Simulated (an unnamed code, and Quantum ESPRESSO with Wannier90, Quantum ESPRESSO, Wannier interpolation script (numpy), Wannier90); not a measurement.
# Fe in the unnamed code and in Quantum ESPRESSO with Wannier90

Aim: run one cell of Fe through two programs and see how far the Hall conductivities agree.

Program: unnamed code, and Quantum ESPRESSO with Wannier90. Level of theory: PBE, plane waves, spinors with spin–orbit coupling; Wannier interpolation. Results are calculated unless marked as measured.

**What experiment says.** Anomalous Hall conductivity: 1032 S/cm (counted along the magnetisation); bulk iron, as quoted in X. Wang, D. Vanderbilt, J. R. Yates and I. Souza, arXiv:0708.0858 (2007), Table II.

Report form: the programs' logs are mostly left out.

### Step 1. Starting point

The structure is cubic, space group Im-3m (No. 229). The conventional cell has a = 2.840 Å, b = 2.840 Å, c = 2.840 Å, α = 90.00°, β = 90.00°, γ = 90.00°. Nearest to Fe lie 8 Fe at 2.46 Å.

The cell is taken from the Crystallography Open Database. 

### Step 2. Self-consistent run, the unnamed code

Without spin–orbit coupling the anomalous Hall conductivity of a collinear magnet vanishes, so the run uses two-component states. It also sets the energy scale for the windows of the Wannier step. With the coupling on, the direction of the moments lowers the symmetry and decides which components may be finite. A path through the zone is solved too, as a test for the model.

Starting order: parallel moments, majority spin along (0.58, 0.58, 0.58).

input.yaml

```yaml
crystal:
  lattice:
    - [-1.4201633333, 1.4201633333, 1.4201633333]
    - [1.4201633333, -1.4201633333, 1.4201633333]
    - [1.4201633333, 1.4201633333, -1.4201633333]
  atoms:
    - { symbol: Fe, position: [0.0, 0.0, 0.0], spin: 2.8, spin_axis: [0.57735027, 0.57735027, 0.57735027] }
kpoints:
  mp_grid: { grid: [10, 10, 10] }
  band_path:
    path:
      - [0.0, 0.0, 0.0]
      - [0.5, -0.5, 0.5]
      - [0.0, 0.0, 0.5]
      - [0.0, 0.0, 0.0]
      - [0.25, 0.25, 0.25]
      - [0.5, -0.5, 0.5]
    npoints: 15
scf:
  occupations: { method: fermi_dirac, width: 0.05 }
  n_extra_bands: 12
  max_iter: 120
hamiltonian:
  xc: pbe
  pseudopotentials: { kind: nc_fr }
magnetization:
  noncollinear: true
  spin_orbit: true
basis:
  ecutwfc: 980.0
output:
  write_bands: true
  eigenvalues: true
checkpoint:
  write: ck
```

The run is started by

```
> dft run input.yaml --threads 4 --pin off --max-ram 8192MiB --backend cpu --events-out ev --progress --plain --runs-dir out
```

Run time: 24 s. Hardware: 4 threads of Arm Neoverse N1, shared host; peak memory 0.45 GiB.

Numbers from this step:

```yaml
fermi_energy: 18.33 eV
magnetization: 2.173 μB
```

The run ends ferromagnetic, in the typed pattern.

The cutoff lies under the one recommended for these potentials, to save time; total energies need not be converged at it.

### Step 3. The Wannier set

The dense sums are done on a tight-binding model made from this coarse mesh. The frozen window covers the Fermi energy, where the model has to be best; the outer window reaches high to give the trial orbitals states to project on.

Trial orbitals: Fe 4s, Fe 4p and Fe 3d (18 spinor functions). The windows are counted from the Fermi energy of the run before: outer to 48.0 eV above it, frozen to 3.0 eV.

input.yaml, the sections that differ from step 2:

```yaml
kpoints:
  mp_grid: { grid: [10, 10, 10] }
checkpoint:
  read: ck
  post_process_only: true
output:
  wannier:
    kmesh: [7, 7, 7]
    projections:
      - { species: Fe, l: s, shell: 4 }
      - { species: Fe, l: p, shell: 4 }
      - { species: Fe, l: d, shell: 3 }
    seedname: w
    disentanglement:
      window: [9.82, 66.33]
      frozen_window: [9.82, 21.33]
      conv_tol: 1.0e-07
      mix: 0.5
    minimise: true
    conv_tol: 1.0e-05
    max_iter: 1500
    write_tb: true
    ahc: { kmesh: [21, 21, 21], sigma_tolerance_s_per_cm: 10.0 }
# crystal, scf, hamiltonian, magnetization, basis: as in step 2
```

The job ended after 92 s (4 threads; peak memory 1.1 GiB).

Numbers from this step:

| Item | Value |
| --- | --- |
| gauge-invariant spread | 10.40 Å² |
| total spread | 12.84 Å² |
| line searches of the spread | 41 |
| subspace iterations | 76 |
| mean miss of frozen states between mesh points | 0.004577 eV |

The run warns that some states missed the solver's threshold; the test on the path below shows whether that reached the model.

### Step 4. Interpolation on dense meshes

Now the model is summed over the zone. Several meshes show the convergence; the finer ones use the symmetry of the state to skip equivalent points.

A script picks the subspace from the projections, lowers the spread by a short descent, and takes spin and orbital operators from the orthonormalised projections. Pairs of states closer than 0.02 eV are damped in the spin and orbital sums (the key broadening serves the optics alone). Meshes are rounded to multiples of the Wannier mesh, and the results are averaged over the point group, which imposes its zeros and equalities. The tops of the windows are set anew from the energies on the Wannier mesh. The key l_leaves_out drops the listed p shells from the orbital operator. Vectors are given as (σ_yz, σ_zx, σ_xy). The axis is that of the majority spin, which the programs print as a positive magnetization (up less down electrons); the magnetic moment of electrons points against their spin, so papers that count along it give the other sign.

berry.in

```
seed = w
model = projections
fermi_energy = 18.33123
temperature = 300
threads = 4
electrons = 8
moments = 1.252 1.252 1.252
meshes = 49 49 49  105 105 105  154 154 154
reduce_mesh = true
outer_window = 9.82 64.55
frozen_window = 9.82 21.33
subspace_iterations = 15
spread_steps = 150
start = atomic
l_leaves_out = 2  # p shells of the metals
broadening = 0.1
plane = -0.0 -0.5 -0.5  0 1 0  0 0 1
plane_points = 61
node_window = 0.2
node_mesh = 14
tight_binding_limit = true
bands_file = bands.tsv
path = 0 0 0  0.5 -0.5 0.5  0 -0 0.5  0 0 0  0.25 0.25 0.25  0.5 -0.5 0.5
check_window = 1.5
```

The run is started by

```
> python berry.py berry.in
```

Wall time 3.5 min (4 threads); peak memory 0.63 GiB; 13 min of CPU time.

The model follows the run's bands within 1.5 eV of the Fermi energy to 6.1 meV r.m.s. and 25 meV at worst, inside the 50 and 400 meV that were set as limits.

On the meshes from coarse to fine the Hall conductivity along the spin axis at 300 K reads -861, -843 and -847 S/cm. The last step changes it by under 1 %, so at the Fermi energy the sum has settled for this model.

T = 300 K, mesh [154, 154, 154]. Anomalous Hall conductivity, yz = zx = xy against shift of the Fermi energy, zero at the neutral filling:

```
shift of the Fermi energy (eV)  anomalous Hall conductivity, yz = zx = xy (S/cm)
                         -1.50                                               414
                         -1.40                                               165
                         -1.30                                              -280
                         -1.20                                              -252
                         -1.10                                              -101
                         -1.00                                              -490
                         -0.90                                              -141
                         -0.80                                               176
                         -0.65                                               260
                         -0.55                                              47.6
                         -0.45                                               1.7
                         -0.35                                              -299
                         -0.25                                              -440
                         -0.15                                              -367
                         -0.05                                              -438
                          0.00                                              -489
                          0.05                                              -496
                          0.15                                              -434
                          0.25                                              -532
                          0.35                                              -344
                          0.45                                              -265
                          0.55                                              -248
                          0.65                                              -235
                          0.80                                              -218
                          0.90                                              -209
                          1.00                                              -205
                          1.10                                              -208
                          1.20                                              -220
                          1.30                                              -233
                          1.40                                              -252
                          1.50                                              -278
```

### Step 5. Self-consistent run, Quantum ESPRESSO

The second program starts from the same cell and the same pattern of moments (typed as fractions of the valence charge, somewhat larger).

Starting order: parallel moments, majority spin along (0.58, 0.58, 0.58).

scf.in

```
&control
  calculation = 'scf', prefix = 'w', outdir = './tmp', pseudo_dir = './pseudo'
/
&system
  ibrav = 0, nat = 1, ntyp = 1
  ecutwfc = 77
  occupations = 'smearing', smearing = 'fd', degauss = 0.003675
  nbnd = 29
  noncolin = .true., lspinorb = .true.
  starting_magnetization(1) = 0.262, angle1(1) = 54.7356, angle2(1) = 45.0000
/
&electrons
  conv_thr = 1e-09, mixing_beta = 0.4, mixing_mode = 'plain', electron_maxstep = 100
/
CELL_PARAMETERS angstrom
 -1.42016333 1.42016333 1.42016333
 1.42016333 -1.42016333 1.42016333
 1.42016333 1.42016333 -1.42016333
ATOMIC_SPECIES
 Fe 1.0 Fe.upf
ATOMIC_POSITIONS crystal
 Fe 0.00000000 0.00000000 0.00000000
K_POINTS automatic
 10 10 10 0 0 0
```

The run is started by

```
> OMP_NUM_THREADS=1 mpirun -n 4 pw.x -nk 4 -in scf.in > scf.out
```

Read from the output:

* Fermi energy: 18.34 eV
* magnetization: 1.25, 1.25, 1.25 μB
* absolute magnetization: 2.33 μB

The run ends ferromagnetic, in the typed pattern.

### Step 6. Non-self-consistent run

This interface needs every point of a uniform mesh, without symmetry, and many empty states for the outer window.

nscf.in

```
&control
  calculation = 'nscf', prefix = 'w', outdir = './tmp', pseudo_dir = './pseudo', verbosity = 'low'
/
&system
  ibrav = 0, nat = 1, ntyp = 1
  ecutwfc = 77
  occupations = 'smearing', smearing = 'fd', degauss = 0.003675
  nbnd = 46
  noncolin = .true., lspinorb = .true.
  starting_magnetization(1) = 0.262, angle1(1) = 54.7356, angle2(1) = 45.0000
  nosym = .true., noinv = .true.
/
&electrons
  conv_thr = 1e-09, mixing_beta = 0.4, mixing_mode = 'plain', electron_maxstep = 100, diago_full_acc = .true.
/
CELL_PARAMETERS angstrom
 -1.42016333 1.42016333 1.42016333
 1.42016333 -1.42016333 1.42016333
 1.42016333 1.42016333 -1.42016333
ATOMIC_SPECIES
 Fe 1.0 Fe.upf
ATOMIC_POSITIONS crystal
 Fe 0.00000000 0.00000000 0.00000000
K_POINTS crystal
343
 0.0000000000 0.0000000000 0.0000000000 0.00291545
 0.0000000000 0.0000000000 0.1428571429 0.00291545
 0.0000000000 0.0000000000 0.2857142857 0.00291545
 ... (the rest of the uniform mesh)
```

The run is started by

```
> OMP_NUM_THREADS=1 mpirun -n 4 pw.x -nk 4 -in nscf.in > nscf.out
```

### Step 7. The interface to Wannier90

Overlaps between neighbouring points give spreads and the position operator; the spin matrices serve the spin current.

pw2wan.in

```
&inputpp
  outdir = './tmp', prefix = 'w', seedname = 'w'
  write_mmn = .true., write_amn = .true., write_spn = .true., spn_formatted = .true., write_uHu = .true.
/
```

The run is started by

```
> OMP_NUM_THREADS=1 mpirun -n 4 pw2wannier90.x -in pw2wan.in > pw2wannier90.out
```

### Step 8. Wannier90

The subspace is chosen for smoothness across the zone with the frozen states kept; with no localisation steps the functions are the projections of the trial orbitals on that subspace.

w.win

```
num_wann = 18
num_bands = 38
exclude_bands = 1-8
dis_win_max = 70.02
dis_froz_max = 21.34
dis_num_iter = 100
dis_conv_tol = 1e-7
dis_mix_ratio = 0.8
num_iter = 0
conv_tol = 1e-6
conv_window = 4
num_print_cycles = 50
guiding_centres = true
spinors = true
spn_formatted = true
write_u_matrices = true
begin projections
f=0.000000,0.000000,0.000000:s;p;d
end projections
begin unit_cell_cart
ang
 -1.42016333 1.42016333 1.42016333
 1.42016333 -1.42016333 1.42016333
 1.42016333 1.42016333 -1.42016333
end unit_cell_cart
begin atoms_frac
Fe 0.00000000 0.00000000 0.00000000
end atoms_frac
mp_grid = 7 7 7
begin kpoints
 0.0000000000 0.0000000000 0.0000000000
 0.0000000000 0.0000000000 0.1428571429
 0.0000000000 0.0000000000 0.2857142857
 ... (the rest of the uniform mesh)
end kpoints
```

The run is started by

```
> OMP_NUM_THREADS=1 mpirun -n 4 wannier90.x w > wannier90.out
```

Read from the output:

```yaml
gauge_invariant_spread: 9.916 Å²
diagonal_spread: 9.80e-6 Å²
off_diagonal_spread: 8.185 Å²
total_spread: 18.10 Å²
```

Interpolated by postw90 (geninterp) along a path through the zone, the model misses the run's bands near the Fermi energy by 7.1 meV r.m.s. (55 meV at most).

### Step 9. Sums over the zone

The same sums are made on Wannier90's model.

A script takes Wannier90's subspace and gauge as they are, with no iterations of its own, and reads the exact spin matrices. Pairs of states closer than 0.02 eV are damped in the spin and orbital sums (the key broadening serves the optics alone). Meshes are rounded to multiples of the Wannier mesh, and the results are averaged over the point group, which imposes its zeros and equalities. The key l_leaves_out drops the listed p shells from the orbital operator. Vectors are given as (σ_yz, σ_zx, σ_xy). The axis is that of the majority spin, which the programs print as a positive magnetization (up less down electrons); the magnetic moment of electrons points against their spin, so papers that count along it give the other sign.

berry.in

```
seed = w
model = wannier90
reduce_mesh = true
fermi_energy = 18.33790
temperature = 300
threads = 4
electrons = 8
moments = 1.294 1.294 1.294
meshes = 49 49 49  105 105 105  154 154 154
outer_window = 9.77 70.02
frozen_window = 9.77 21.34
l_leaves_out = 2  # p shells of the metals
broadening = 0.05
plane = -0.5 -0.5 -0.0  1 0 0  0 1 0
plane_points = 61
node_window = 0.2
node_mesh = 14
```

The run is started by

```
> python berry.py berry.in
```

Wall time 3.1 min (4 threads); peak memory 0.49 GiB; 11 min of CPU time.

The model follows the run's bands within 1.5 eV of the Fermi energy to 7.1 meV r.m.s. and 55 meV at worst, inside the 50 and 400 meV that were set as limits.

On the meshes from coarse to fine the Hall conductivity along the spin axis at 300 K reads -810, -820 and -826 S/cm. The last step changes it by under 1 %, so at the Fermi energy the sum has settled for this model.

### Step 10. Side by side

Potentials: norm-conserving in the unnamed code, norm-conserving in Quantum ESPRESSO (the same PseudoDojo files). Cutoffs 980 and 1047.6 eV, self-consistent meshes 10×10×10 and 10×10×10, smearing 0.05 and 0.05 eV.

```
                                              quantity   unnamed  Quantum ESPRESSO
          Hall conductivity along the spin axis (S/cm)      -847              -826
miss along the path near the Fermi energy, r.m.s. (eV)  0.006071            0.0071
```

The runs together, line yz. Anomalous Hall conductivity, yz against shift of the Fermi energy, zero at the neutral filling:

```
shift of the Fermi energy (eV)  unnamed (S/cm)  Quantum ESPRESSO (S/cm)
                         -1.50            414                      426
                         -1.35           -103                     -143
                         -1.20           -252                     -244
                         -1.05           -191                     -142
                         -0.95           -514                     -477
                         -0.80            176                      215
                         -0.65            260                      255
                         -0.50           56.8                    -93.9
                         -0.35           -299                     -335
                         -0.20           -382                     -365
                         -0.05           -438                     -432
                          0.00           -489                     -477
                          0.05           -496                     -487
                          0.20           -461                     -447
                          0.35           -344                     -363
                          0.50           -256                     -253
                          0.65           -235                     -232
                          0.80           -218                     -216
                          0.95           -207                     -205
                          1.05           -205                     -206
                          1.20           -220                     -220
                          1.35           -241                     -244
                          1.50           -278                     -281
```

### Step 11. A check by hand

The volume an atom is 11.46 Å³, and its cube root, d = 2.25 Å, serves as a length scale. One conductance quantum over that length gives (e²/h)/d = 3.874×10⁻⁵ S / 2.25×10⁻⁸ cm = 1722 S/cm. The computed -826 S/cm is -0.48 of that. For a sample with a resistivity of 50 μΩ cm (σ = 2×10⁴ S/cm, a value assumed for the example) the Hall angle would be -826/20000 = -4.1 %.

### Step 12. What came out

```yaml
hall_conductivity_along_the_spin_axis_dft: -847 S/cm
hall_conductivity_along_the_spin_axis_quantum_espresso: -826 S/cm
```

What this shows: The Hall conductivities, -847 and -826, differ by 2.5 % of the larger. A shift of the Fermi energy by ±0.1 eV moves the largest component of the unnamed-code model between -496 and -392 S/cm. Leaving out the off-diagonal position elements (the tight-binding limit) moves the Hall vector by 0.54 %. Over the scan the two curves (yz) lie furthest apart at a shift of -0.45 eV (1.7 against -181), which is 34 % of the larger curve's peak. Both models are summed by one script on like meshes, so this tests the states and the Wannier functions, not the sum. The spin operators differ too: projected for the unnamed code, exact for Quantum ESPRESSO. postw90, at 0 K, on coarse meshes and at the typed Fermi energy, gives a Hall vector of (-409, -409, -409) S/cm on 35×35×35; sums at 0 K on such meshes scatter, so these are rough checks. The self-consistent runs give net moments of 2.17 and 2.17 μB a cell. No headline spin Hall value is taken, since the listed components don't have their spin along these moments. Only the intrinsic part is computed; wherever there are carriers, scattering adds side-jump and skew parts of either sign. The typed magnetic state was kept.

Computed beside measured (counted along the magnetisation):

```
             run  computed (S/cm)  measured  ratio
         unnamed              847      1032   0.82
Quantum ESPRESSO              826      1032   0.80
```

Verdict: The last run gives 0.80 of the measured value, fair agreement. The cited paper computes 753 S/cm itself, close to the value here, so the miss is not peculiar to this run. The direction of the moments in the measurement isn't matched here. Measured values hold side-jump and skew-scattering parts, disorder and temperature, and differ between samples; the intrinsic part is sensitive to where the functional puts states near the Fermi energy.

[Logs and program files are shortened in this print: banners, set-up blocks, solver, clock and traceback lines can be left out without a mark of their own.]

[Logs are printed without paths, hosts, clocks, repeated set-up lines and the standing remarks that a program may print on its own settings, such as how far it seeks lower states.]

[Hosts, paths, dates, database ids (printed as entryN), source tags and the programs' standing remarks are cut or masked in the printed files.]

[Where a cell is said to come from a database of computed structures, the database is the Materials Project.]

[Lattice constants of own cells that a recipe calls measured were typed without a cited source.]

[This study's Quantum ESPRESSO runs used version 7.5.]
